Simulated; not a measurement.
# Structural relaxation of I4_1/a (COD entry) ReH4NO4, size series (40 atoms)

How does I4_1/a (COD entry) ReH4NO4, size series (40 atoms) relax, and what do bonds, charges and levels look like afterwards?

Method: Kohn-Sham DFT, r2SCAN, PAW (set soft_2), plane waves.

## 1. Starting point

The cell holds 40 atoms: 4 Re, 16 H, 4 N and 16 O. Cell: a = 6.001 Å, b = 6.001 Å, c = 12.399 Å, α = 90.0°, β = 90.0°, γ = 90.0°. It derives from ReH4NO4 (I4_1/a, COD entry), repeated 1×1×1. I4_1/a (COD entry) ReH4NO4 (cell 6.001, 6.001, 12.4, 90, 90, 90), 1 x 1 x 1 conventional cells; every coordinate displaced by a Gaussian of 0.05 Å.

As a file:

```cif
data_structure
_symmetry_space_group_name_H-M 'P 1'
_symmetry_Int_Tables_number 1
_cell_length_a 6.0009
_cell_length_b 6.0009
_cell_length_c 12.3989
_cell_angle_alpha 90.000
_cell_angle_beta 90.000
_cell_angle_gamma 90.000
_cell_volume 446.49
loop_
_atom_site_label
_atom_site_type_symbol
_atom_site_fract_x
_atom_site_fract_y
_atom_site_fract_z
_atom_site_occupancy
Re1 Re 0.50542 0.99135 0.24782 1
Re2 Re 0.99396 0.49899 0.74592 1
Re3 Re 0.99357 0.99919 0.49934 1
Re4 Re 0.50293 0.50882 0.00054 1
H5 H 0.96028 0.35517 0.30549 1
H6 H 0.53867 0.14539 0.79162 1
H7 H 0.62087 0.46603 0.54763 1
H8 H 0.87642 0.04090 0.05648 1
H9 H 0.04166 0.14046 0.94658 1
H10 H 0.45740 0.37389 0.45295 1
H11 H 0.36273 0.03781 0.70575 1
H12 H 0.13858 0.46388 0.20759 1
H13 H 0.45756 0.86677 0.79246 1
H14 H 0.04181 0.61826 0.30354 1
H15 H 0.14162 0.94181 0.04878 1
H16 H 0.36644 0.55488 0.54861 1
H17 H 0.55287 0.63862 0.45528 1
H18 H 0.96099 0.87609 0.94180 1
H19 H 0.87281 0.54869 0.20082 1
H20 H 0.63342 0.95804 0.70866 1
N21 N 0.99731 0.49113 0.24348 1
N22 N 0.50757 0.97816 0.74481 1
N23 N 0.48415 0.50654 0.50697 1
N24 N 0.99258 0.01075 0.99768 1
O25 O 0.70531 0.11532 0.17095 1
O26 O 0.80634 0.36643 0.66525 1
O27 O 0.87686 0.19823 0.42321 1
O28 O 0.62534 0.28701 0.92262 1
O29 O 0.28305 0.37468 0.08317 1
O30 O 0.20438 0.12148 0.57202 1
O31 O 0.12336 0.31464 0.83761 1
O32 O 0.36808 0.22022 0.32762 1
O33 O 0.20464 0.62233 0.67384 1
O34 O 0.29218 0.88363 0.17123 1
O35 O 0.36712 0.70488 0.92311 1
O36 O 0.14057 0.80332 0.41987 1
O37 O 0.80289 0.88441 0.57868 1
O38 O 0.69578 0.64963 0.07936 1
O39 O 0.63955 0.81120 0.33202 1
O40 O 0.87947 0.71255 0.83514 1
```

Before any run, some limits are plain. No spin–orbit coupling is included, so levels derived from the heavy atoms are approximate.

## 2. Single point at the start

A single point comes first, to see the forces before anything moves.

Input file input.yaml:

```yaml
crystal:
  lattice:
    - [6.0009, 0.0, 0.0]
    - [0.0, 6.0009, 0.0]
    - [0.0, 0.0, 12.3989]
  atoms:
    - { symbol: Re, position: [0.50542, 0.99135, 0.24782] }
    - { symbol: Re, position: [0.99396, 0.49899, 0.74592] }
    - { symbol: Re, position: [0.99357, 0.99919, 0.49934] }
    - { symbol: Re, position: [0.50293, 0.50882, 0.00054] }
    [... 30 atom lines left out ...]
    - { symbol: O, position: [0.36712, 0.70488, 0.92311] }
    - { symbol: O, position: [0.14057, 0.80332, 0.41987] }
    - { symbol: O, position: [0.80289, 0.88441, 0.57868] }
    - { symbol: O, position: [0.69578, 0.64963, 0.07936] }
    - { symbol: O, position: [0.63955, 0.8112, 0.33202] }
    - { symbol: O, position: [0.87947, 0.71255, 0.83514] }
kpoints:
  mp_grid: { grid: [2, 2, 1] }
hamiltonian:
  xc: r2scan
scf:
  occupations: { method: gaussian, width: 0.05 }
output:
  forces: true
  stress: true
  populations: true
  dos:
    method: { smearing: { sigma: 0.1 } }
    de: 0.1
    projected: { site_lists: { H: [H], "N": ["N"], O: [O], Re: [Re] } }
  eigenvalues: true
```

The run is started by

```console
$ dft run input.yaml --threads 4 --pin off --max-ram 8192MiB --backend cpu --events-out ev --progress --plain --runs-dir out
```

Numbers of over 12 decimals in the logs are rounded to 6 here.

The log of the run:

```text
Engine: dft, aarch64-unknown-linux-gnu
Pseudopotentials: kind: paw
Pseudopotential: Re, paw, valence charge 15, recommended cutoff 500 eV (meta_gga), Re.paw
Pseudopotential: H, paw, valence charge 1, recommended cutoff 500 eV (meta_gga), H.paw
Pseudopotential: N, paw, valence charge 5, recommended cutoff 500 eV (meta_gga), N.paw
Pseudopotential: O, paw, valence charge 6, recommended cutoff 500 eV (meta_gga), O.paw
[... 6 lines on functional and potentials left out ...]
Crystal: 40 atoms, lattice volume = 446.494 Å³
Basis set: ecut = 500 eV, 11353 PW (Γ), exchange–correlation on 180×180×384 points (64 copies of the dense FFT grid, shifted against one another)
Bands: 136, of which v1, the nominal top of the filled ones, is band 96 counted from 1 (95 counted from 0)
Symmetry: 1 space group operations
Space group: P1 (ITA 1), of the structure as read, at distance tolerance 7.6e-5 Å
k-points: 4
[... 12 lines on functional and potentials left out ...]
Initial density: superposition of atomic densities (neutral atoms: chi_scale 0, normalization atom), corrected by the library's trained network
Initial wavefunctions: pseudopotential atomic-orbital guess
Functional: x = r2scan, c = r2scan; τ floored in thin density (d = 2e-4 eV/Å³)
SCF iter   1: F=—  HF=-54415.908595 eV  |F-HF|=—  |Δ(HF+E_count)|=         —  Δρ=8.89e-3  dr2=6.12e-1  dr2_τ=3.01e0  ethr=1.77e-3  ⟨swp⟩=6.8  Hψ=2260  notcnv=0  defer=14
preconditioner: auto → Resta (q_TF=auto, 2.370 Å⁻¹)  ε∞=3.3  [insulator: Δε(μ)=3.985 eV  Ē_g=14.819 eV  σ=0.050 eV  W_gap=1.00  n_scr=100 (ndim 8)  ℏωp=22.2 eV  f_vac=0.167  D(μ)=0.00/eV (n_scr^D=0)  ε∞_Penn≈3.3]
SCF iter   2: F=—  HF=-54415.510223 eV  |F-HF|=—  |Δ(HF+E_count)|=   3.98e-1  Δρ=6.77e-3  dr2=1.39e-1  dr2_τ=7.19e-2  ethr=3.19e-4  ⟨swp⟩=2.0  Hψ=904  notcnv=0  defer=128
SCF iter   3: F=—  HF=-54415.491479 eV  |F-HF|=—  |Δ(HF+E_count)|=   1.87e-2  Δρ=2.84e-3  dr2=3.68e-2  dr2_τ=3.02e-3  ethr=7.24e-5  ⟨swp⟩=2.0  Hψ=700  notcnv=0  defer=128
SCF iter   4: F=—  HF=-54415.486156 eV  |F-HF|=—  |Δ(HF+E_count)|=   5.32e-3  Δρ=1.53e-3  dr2=1.28e-2  dr2_τ=1.37e-3  ethr=1.92e-5  ⟨swp⟩=2.0  Hψ=662  notcnv=0  defer=128
SCF iter   5: F=—  HF=-54415.485093 eV  |F-HF|=—  |Δ(HF+E_count)|=   1.06e-3  Δρ=3.76e-4  dr2=9.11e-4  dr2_τ=1.24e-4  ethr=6.66e-6  ⟨swp⟩=2.0  Hψ=666  notcnv=0  defer=128
SCF iter   6: F=—  HF=-54415.485243 eV  |F-HF|=—  |Δ(HF+E_count)|=   1.50e-4  Δρ=1.99e-4  dr2=1.93e-4  dr2_τ=2.74e-5  ethr=4.74e-7  ⟨swp⟩=3.0  Hψ=1013  notcnv=0  defer=128
SCF iter   7: F=—  HF=-54415.485295 eV  |F-HF|=—  |Δ(HF+E_count)|=   5.21e-5  Δρ=1.18e-4  dr2=6.33e-5  dr2_τ=9.53e-6  ethr=1.00e-7  ⟨swp⟩=2.0  Hψ=678  notcnv=0  defer=128
SCF iter   8: F=—  HF=-54415.485041 eV  |F-HF|=—  |Δ(HF+E_count)|=   2.54e-4  Δρ=4.35e-5  dr2=8.64e-6  dr2_τ=1.66e-6  ethr=3.30e-8  ⟨swp⟩=2.0  Hψ=679  notcnv=0  defer=128
SCF iter   9: F=—  HF=-54415.485044 eV  |F-HF|=—  |Δ(HF+E_count)|=   2.56e-6  Δρ=1.76e-5  dr2=1.32e-6  dr2_τ=1.83e-7  ethr=4.50e-9  ⟨swp⟩=2.0  Hψ=668  notcnv=0  defer=128
SCF iter  10: F=—  HF=-54415.485044 eV  |F-HF|=—  |Δ(HF+E_count)|=   5.48e-7  Δρ=9.84e-6  dr2=4.20e-7  dr2_τ=6.42e-8  ethr=6.86e-10  ⟨swp⟩=2.0  Hψ=721  notcnv=0  defer=128
SCF iter  11: F=-54415.485045 eV  HF=-54415.485045 eV  |F-HF|=2.57e-9  |Δ(HF+E_count)|=   1.99e-7  Δρ=3.81e-6  dr2=6.94e-8  dr2_τ=9.23e-9  ethr=5.21e-11  ⟨swp⟩=10.8  Hψ=2951  notcnv=0
SCF 1 converged in 11 iterations: F = -54415.485045 eV  dr2 = 6.94e-8
  greatest PAW one-centre occupation: 1.000 electrons in one spin orbital (limit 2), on the Re atom at site 2 (counted from 0), in its partial waves of l = 0
SCF converged after 11 iterations
Free energy (F): -54415.485045 eV
Harris-Foulkes:  -54415.485045 eV  (|F-HF|=2.57e-9)
Internal energy: -54415.485045 eV  (E = F + TS)
E sigma→0 (E₀):  -54415.485045 eV
Fermi energy:    3.418446 eV
--- Per-component energies (eV) ---
  E_band       = -2521.087403
  E_kinetic    = 5690.399817
  E_local      = -17988.686013  (includes V_loc(G=0)·N_el)
  E_nonlocal   = 1153.266723
  E_hartree    = 6607.353846
  E_xc         = -3080.687313
  E_vxc        = -3571.131596  (∫ρ·V_xc dr)
  E_paw        = -37831.941977  (= ΣΔE_a)
  E_vpaw       = -1238.365239  (= ΣTr[D̂ρ^β])
  E_aug_tail   = 0.008744  (compensation charges beyond the density's cutoff)
  E_vtau       = 218.710059  (kinetic-family band-sum trace: ∫τ·v_τ [+ j·A + Jᵃ·Aᵃ] dr)
  E_ewald      = -8962.686076
  E_core_change = -2.512795  (= ΣΔE_core)
  E_smearing   = -0.000000  (= −TS)
  E_closure    = -0.000000  (closes the sum)
  Σ components = -54415.485045   (vs F -54415.485045, Δ=0.00e0)
--- Forces (eV/Å), atoms counted from 1 ---
  atom   1  Re    -3.29676781     5.40107774     2.68682722
  atom   2  Re     1.20000714     2.09423391     5.52053280
  atom   3  Re     5.71047696    -1.08652973    -2.30084157
  atom   4  Re    -2.71776104    -3.63886108     1.17582099
  atom   5  H      0.20029849     1.72239564    -2.54979678
  atom   6  H     -0.19106933    -3.21461396    -0.61030894
  atom   7  H      0.65890011    -0.54071061     1.39878016
  atom   8  H     -0.35930182     0.22823265    -0.66258334
  atom   9  H     -0.29232108    -0.15666419     1.07702961
  atom  10  H     -0.61297782     0.51434356     0.41641542
  atom  11  H      1.34326661    -0.91316669    -0.74658154
  atom  12  H      1.75905930    -0.83772854    -1.82394357
  atom  13  H     -0.69241343    -3.09096031     2.94269022
  atom  14  H     -0.60992325    -0.92654416    -1.50027670
[...]
atom  39  O      0.24557346    -1.36866064     0.78200203
  atom  40  O      0.56442186    -2.36635328    -2.68653856
  max |Σ_I F_I| component: 7.42e-5 eV/Å
--- Stress (GPa, compression-positive) ---
        2.196866       1.214844      -0.361465
        1.214848      -4.701674      -3.590038
       -0.361465      -3.590037      -1.365182
  P = ⅓ Tr σ = -1.2900 GPa (-12.900 kbar)
--- Band table (eV) ---
  k-point 0: bands = ["-81.1926", "-80.8917", "-80.8794", "-80.8130", [... 120 levels ...], "11.9987", "12.1645", "12.2817", "12.4121", "12.4882", "12.8356", "13.0708", "13.1567", "13.2247", "13.3869", "13.5279", "13.6463"]
[...]
--- Löwdin populations: 40 sites ---
  site symbol       q [e]
     0     Re     12.9769
     1     Re     12.9848
     2     Re     12.9611
[...]
39      O      6.6713
  spilling = 0.008727 (of n_electrons = 192.000000)
```

Wall time 19 s (4 threads of Arm Neoverse V2, shared host); peak memory 2.1 GiB.

Read from the output:

```yaml
free_energy: -54415.4850 eV
free_energy_per_atom: -1360.3871 eV/atom
scf_cycles: 11
pressure: -1.29 GPa
r_m_s_force_component: 2.49 eV/Å
longest_force: 12.23 eV/Å
fermi_energy: 3.418 eV
spacing_of_highest_filled_and_lowest_empty_level: 3.733 eV
spilling_of_the_projection: 0.008727
```

The r.m.s. force component of 2.5 eV/Å and the pressure of -1.3 GPa set the starting point.

Length of the force by element:

| element | coordination | atoms | mean length of the force (eV/Å) | spread | least | most |
| --- | --- | --- | --- | --- | --- | --- |
| H | all | 16 | 2.81 | 1.92 | 0.787 | 8.53 |
| N | all | 4 | 8.28 | 2.74 | 4.56 | 12.2 |
| O | all | 16 | 2.16 | 1.49 | 0.424 | 4.83 |
| Re | all | 4 | 5.96 | 0.796 | 4.69 | 6.87 |

## 3. Cell and atoms relaxed

The cell is relaxed with the atoms, since the starting lattice needn't suit this functional.

input.yaml, the sections that differ from step 2:

```yaml
output:
  forces: true
relax:
  f_tol: 0.05
  max_steps: 200
  cell: {}
# crystal, kpoints, hamiltonian, scf: as in step 2
```

The log of the run:

```text
[...]
Crystal: 40 atoms, lattice volume = 446.494 Å³
Basis set: ecut = 500 eV, 11353 PW (Γ), exchange–correlation on 180×180×384 points (64 copies of the dense FFT grid, shifted against one another)
Bands: 136, of which v1, the nominal top of the filled ones, is band 96 counted from 1 (95 counted from 0)
Symmetry: 1 space group operations
[...]
k-points: 4
[...]
SCF iter   1: F=—  HF=-54415.908594 eV  |F-HF|=—  |Δ(HF+E_count)|=         —  Δρ=8.89e-3  dr2=6.12e-1  dr2_τ=3.01e0  ethr=1.77e-3  ⟨swp⟩=6.8  Hψ=2260  notcnv=0  defer=14
[...]
SCF iter   3: F=—  HF=-54415.491520 eV  |F-HF|=—  |Δ(HF+E_count)|=   1.87e-2  Δρ=2.83e-3  dr2=3.70e-2  dr2_τ=3.04e-3  ethr=7.24e-5  ⟨swp⟩=2.0  Hψ=700  notcnv=0  defer=28
automatic band count: iteration 3 solves 111 bands in place of 136: the levels show a gap, and the empty bands left out lie too high to hold charge; the band table lists the bands solved (type scf.n_extra_bands for more)
SCF iter   4: F=—  HF=-54415.486139 eV  |F-HF|=—  |Δ(HF+E_count)|=   5.38e-3  Δρ=1.55e-3  dr2=1.29e-2  dr2_τ=1.38e-3  ethr=1.93e-5  ⟨swp⟩=2.0  Hψ=662  notcnv=0  defer=28
[...]
SCF iter  11: F=-54415.485045 eV  HF=-54415.485045 eV  |F-HF|=2.03e-8  |Δ(HF+E_count)|=   1.90e-7  Δρ=3.86e-6  dr2=6.85e-8  dr2_τ=9.89e-9  ethr=5.21e-11  ⟨swp⟩=3.0  Hψ=1805  notcnv=0
SCF 1 converged in 11 iterations: F = -54415.485045 eV  dr2 = 6.85e-8
[...]
relax step   1: F+E_penalty+E_count = -54415.48504465 eV  Δ(F+E_penalty+E_count) = +0.000e0 eV  max|allowed force component| = 9.092e0 eV/Å  Δτ_max = 0.0000 Å  P = -1.290 GPa  Ω = 446.494 Å³  (11 SCF iters, dr2 threshold 1.00e-7 eV, accepted)
[... from here on, the SCF cycles and remarks between the steps are left out ...]
relax step   2: F+E_penalty+E_count = -54419.71254272 eV  Δ(F+E_penalty+E_count) = -4.227e0 eV  max|allowed force component| = 3.343e0 eV/Å  Δτ_max = 0.1946 Å  P = -1.085 GPa  Ω = 448.506 Å³  energy of the carried Pulay correction = -1.200e-3 eV  (10 SCF iters, dr2 threshold 4.00e-6 eV, accepted)
relax step   3: F+E_penalty+E_count = -54420.10831640 eV  Δ(F+E_penalty+E_count) = -3.958e-1 eV  max|allowed force component| = 7.165e-1 eV/Å  Δτ_max = 0.1974 Å  P = -0.224 GPa  Ω = 451.276 Å³  energy of the carried Pulay correction = -2.842e-3 eV  (9 SCF iters, dr2 threshold 4.00e-6 eV, accepted)
relax step   4: F+E_penalty+E_count = -54420.22514271 eV  Δ(F+E_penalty+E_count) = -1.168e-1 eV  max|allowed force component| = 1.695e-1 eV/Å  Δτ_max = 0.2000 Å  P = +0.151 GPa  Ω = 449.116 Å³  energy of the carried Pulay correction = -1.562e-3 eV  (9 SCF iters, dr2 threshold 4.00e-6 eV, accepted)
relax step   5: F+E_penalty+E_count = -54420.26923606 eV  Δ(F+E_penalty+E_count) = -4.409e-2 eV  max|allowed force component| = 2.949e-2 eV/Å  Δτ_max = 0.0655 Å  P = +0.036 GPa  Ω = 448.681 Å³  energy of the carried Pulay correction = -1.304e-3 eV  (9 SCF iters, dr2 threshold 1.80e-6 eV, accepted)
relax step   6: F+E_penalty+E_count = -54420.27164408 eV  Δ(F+E_penalty+E_count) = -2.408e-3 eV  max|allowed force component| = 1.014e-2 eV/Å  Δτ_max = 0.0240 Å  P = -0.046 GPa  Ω = 450.668 Å³  energy of the carried Pulay correction = -2.483e-3 eV  (9 SCF iters, dr2 threshold 4.45e-8 eV, accepted)
relax step   7: F+E_penalty+E_count = -54420.27235949 eV  Δ(F+E_penalty+E_count) = -7.154e-4 eV  max|allowed force component| = 1.731e-3 eV/Å  Δτ_max = 0.0088 Å  P = -0.001 GPa  Ω = 450.236 Å³  energy of the carried Pulay correction = -2.227e-3 eV  (9 SCF iters, dr2 threshold 9.92e-9 eV, accepted)
relax step   8: F+E_penalty+E_count = -54420.27486827 eV  Δ(F+E_penalty+E_count) = -2.509e-3 eV  max|allowed force component| = 1.709e-3 eV/Å  Δτ_max = 0.0000 Å  P = -0.003 GPa  Ω = 450.236 Å³  stress off target by 6.25e-3 GPa  SCF on the basis re-selected at this cell (its energy is not comparable with the rows above)  (5 SCF iters)
basis re-selected at this cell: Δ(F+E_penalty+E_count) = -2.509e-3 eV, ΔP = -0.002 GPa vs the last step (what re-selecting the basis moved, of the pressure what is left beyond the Pulay correction that the steps carried, after the strain that the cell walked since its last selection, [...]
SCF converged after 5 iterations
Free energy (F): -54420.274868 eV
[...]
Internal energy: -54420.274868 eV  (E = F + TS)
E sigma→0 (E₀):  -54420.274868 eV
Fermi energy:    3.296865 eV
[...]
--- Forces (eV/Å), atoms counted from 1 ---
  atom   1  Re    -0.00070539     0.00091670     0.00106289
  atom   2  Re     0.00036674    -0.00104541     0.00171330
  atom   3  Re    -0.00149091    -0.00065596    -0.00134305
  atom   4  Re    -0.00027107     0.00016470    -0.00156113
  atom   5  H      0.00011581     0.00010534    -0.00087511
  atom   6  H      0.00018025    -0.00025531    -0.00105639
  atom   7  H     -0.00081617     0.00039366     0.00074338
  atom   8  H      0.00084750     0.00003666     0.00074314
  atom   9  H     -0.00010191    -0.00017568     0.00020439
  atom  10  H      0.00019654    -0.00001889     0.00100124
  atom  11  H      0.00112770     0.00007601    -0.00102932
  atom  12  H     -0.00098483     0.00026048    -0.00086574
  atom  13  H      0.00016260     0.00029149    -0.00029466
  atom  14  H      0.00014082    -0.00046297    -0.00044661
[...]
atom  39  O      0.00012898    -0.00038901    -0.00076928
  atom  40  O      0.00016297    -0.00027684    -0.00099755
  max |Σ_I F_I| component: 1.60e-4 eV/Å
--- Stress (GPa, compression-positive) ---
        0.002133      -0.001682      -0.000608
       -0.001678      -0.004204       0.000434
       -0.000608       0.000434      -0.006149
  P = ⅓ Tr σ = -0.0027 GPa (-0.027 kbar)
--- Relaxed structure (7 steps of the walk, 7 accepted, 1 SCFs on fresh bases) ---
  F+E_penalty+E_count = -54420.27486827 eV   max|allowed force component| = 1.709e-3 eV/Å   (the final SCF, on the basis selected at the relaxed cell)
  cell:  # Å, volume = 450.2364 Å³
    - [6.079098, 0.000307873, 0.000158427]
    - [0.000307873, 6.087823, -0.000457213]
    - [0.000327337, -0.000944681, 12.165767]
  atoms:
    - { symbol: Re, position: [0.500495, 1.002144, 0.250295] }
    - { symbol: Re, position: [1.000279, 0.501944, 0.750293] }
    - { symbol: Re, position: [1.000350, 1.002288, 0.500518] }
    - { symbol: Re, position: [0.500513, 0.501866, 0.000519168] }
[...]
- { symbol: O, position: [0.877392, 0.700124, 0.831678] }
```

Elapsed: 1.7 min, on 4 threads; peak memory 2.1 GiB; 6.6 min of CPU time.

Step by step:

| step | energy less that of the first step (eV) | largest force component (eV/Å) | pressure (GPa) | volume (Å³) |
| --- | --- | --- | --- | --- |
| 1 | 0.0000 | 9.0921 | -1.29 | 446.49 |
| 2 | -4.2275 | 3.3425 | -1.09 | 448.51 |
| 3 | -4.6233 | 0.7165 | -0.22 | 451.28 |
| 4 | -4.7401 | 0.1695 | 0.15 | 449.12 |
| 5 | -4.7842 | 0.0295 | 0.04 | 448.68 |
| 6 | -4.7866 | 0.0101 | -0.05 | 450.67 |
| 7 | -4.7873 | 0.0017 | 0.00 | 450.24 |
| 8* | -4.7898 | 0.0017 | 0.00 | 450.24 |

Relaxation steps marked * repeat the geometry before them on a plane-wave basis chosen anew for their cell, so energy and pressure can jump there.

```csv
cell as run,before,after,change
a (Å),6.001,6.079,+1.3 %
b (Å),6.001,6.088,+1.4 %
c (Å),12.399,12.166,-1.9 %
volume (Å³/atom),11.16,11.26,+0.8 %
```

The atoms that moved most (Å, as changes of fractional coordinates times the final cell):

| atom | dx | dy | dz | length |
| --- | --- | --- | --- | --- |
| N22 | -0.044 | 0.144 | 0.072 | 0.167 |
| O38 | 0.019 | -0.152 | 0.030 | 0.157 |
| H6 | 0.036 | -0.088 | 0.107 | 0.143 |
| O32 | 0.057 | -0.120 | 0.048 | 0.141 |
| N23 | 0.098 | -0.027 | -0.084 | 0.132 |
| H5 | -0.025 | 0.109 | -0.061 | 0.128 |
| O30 | -0.034 | 0.021 | 0.120 | 0.127 |
| O29 | 0.116 | 0.027 | -0.016 | 0.120 |

Final coordinates:

```xyz
40
Lattice="6.0791 0.0003 0.0002 0.0003 6.0878 -0.0005 0.0003 -0.0009 12.1658" Properties=species:S:1:pos:R:3 pbc="T T T"
Re    3.0430    6.1008    3.0446
Re    6.0812    3.0553    9.1278
Re    6.0817    6.1016    6.0889
Re    3.0428    3.0554    0.0062
H     5.8128    2.2714    3.6554
H     3.3110    0.7967    9.7379
H     3.8276    2.7859    6.6873
H     5.2966    0.2814    0.6054
H     0.2731    0.7975   11.5633
H     2.7727    2.2715    5.4781
H     2.2548    0.2809    8.5304
H     0.7898    2.7861    2.4473
H     2.7727    5.3114    9.7362
H     0.2724    3.8441    3.6529
H     0.7902    5.8294    0.6037
H     2.2552    3.3253    6.6875
H     3.3117    3.8444    5.4816
H     5.8134    5.3128   11.5621
H     5.2964    3.3255    2.4458
H     3.8276    5.8297    8.5285
N     6.0824    3.0569    3.0505
N     3.0417    6.0985    9.1331
N     3.0418    3.0568    6.0836
N     6.0830    0.0111   12.1668
O     4.2494    0.7592    2.0552
O     4.8745    2.3084    8.1384
O     5.3343    1.2210    5.1004
O     3.7902    1.8480   11.1821
O     1.8365    2.3080    0.9956
O     1.2088    0.7600    7.0792
O     0.7496    1.8485   10.1169
O     2.2952    1.2205    4.0334
O     1.2083    3.8026    8.1380
O     1.8369    5.3525    2.0554
O     2.2957    4.2609   11.1825
O     0.7501    4.8956    5.0983
O     4.8754    5.3536    7.0779
O     4.2493    3.8026    0.9957
O     3.7900    4.8954    4.0356
O     5.3342    4.2617   10.1178
```

The relaxation changed the energy by -120 meV/atom, and atoms moved by 0.098 Å r.m.s., 0.17 Å at most.

(Continued in part 2 of 3.)

[Logs are printed without paths, hosts, clocks, repeated set-up lines and the standing remarks that a program may print on its own settings, such as how far it seeks lower states.]

[Hosts, paths, dates, database ids (printed as entryN), source tags and the programs' standing remarks are cut or masked in the printed files.]
